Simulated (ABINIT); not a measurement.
LiH (Fm-3m), treated twice.

The database entry behind the starting cell differs from later determinations by our own check (the deuteride, about 0.2 % short), so it need not match the best structure at ambient conditions.

It takes space group Fm-3m (No. 225, cubic). The conventional cell has a = 4.074 Å, b = 4.074 Å, c = 4.074 Å, α = 90.00°, β = 90.00°, γ = 90.00°. Li has 6 H at 2.04 Å nearest. H has 6 Li at 2.04 Å nearest. Farther neighbours are not listed.

```xyz
2
Lattice="0.0000 2.0368 2.0368 2.0368 0.0000 2.0368 2.0368 2.0368 0.0000" Properties=species:S:1:pos:R:3 pbc="T T T"
Li    0.0000    0.0000    0.0000
H     2.0367    2.0368    2.0368
```

The cell and positions come from the Crystallography Open Database and are kept as given unless a step says otherwise.

The first (ABINIT, G0W0 on PBE, norm-conserving files, 8×8×8 mesh, 144 bands, screening to 304.8 eV, Godby-Needs plasmon pole) moved the gap on the mesh from 3.02 eV to 4.97 eV.

**Question.** What gap does the second give (ABINIT, G0W0 on PBE, norm-conserving files, 8×8×8 mesh, 144 bands, screening to 304.8 eV, Hybertsen-Louie plasmon pole)?

4.94 eV, that is −0.03 eV from the first. These two treatments agree here; that need not hold for other pole counts or grids.

In the G0W0 run levels were corrected at 2 k points alone, so a gap called «on the mesh» is the least over those, and an edge elsewhere would be missed.

Measured cost of this study's runs, whether or not they are used above (ABINIT, PBE, LiH, 2 atoms, k-mesh 8×8×8, cutoff 33 Ha), all on 4 MPI ranks of Intel Xeon 6975P-C (Granite Rapids), shared host:

| run | bands | screening cutoff | frequencies | runs | wall time |
| --- | --- | --- | --- | --- | --- |
| states at fixed density | 152 | – | – | 1 | 9.9 s |
| screening | 144 | 11.2 Ha | plasmon pole | 1 | 2.5 min |
| G0W0 self-energy | 144 | 11.2 Ha | plasmon pole | 2 | 28 to 34 s each |

Each time is that of one step. Some steps read the files of earlier runs, which need not all be listed here.

[Paths, hosts, dates, memory and timing lines, banners, echoed tables and standing remarks are left out of the program output.]

[Logs are printed without paths, hosts, clocks, repeated set-up lines and the standing remarks that a program may print on its own settings, such as how far it seeks lower states.]

[Runs of the session that timed out or met a known fault of the program may be left out.]

[Hosts, paths, dates, database ids (printed as entryN), source tags and the programs' standing remarks are cut or masked in the printed files.]

[G0W0 gaps are taken among the corrected bands and points alone; a level outside them can change the order at an edge.]

[Where the unnamed code stands beside ABINIT at settings called matched, ABINIT's density can come from a denser mesh and the files from another edition; pairs whose starting gaps differed by over 0.03 eV were left out, so agreement reads better than it is.]
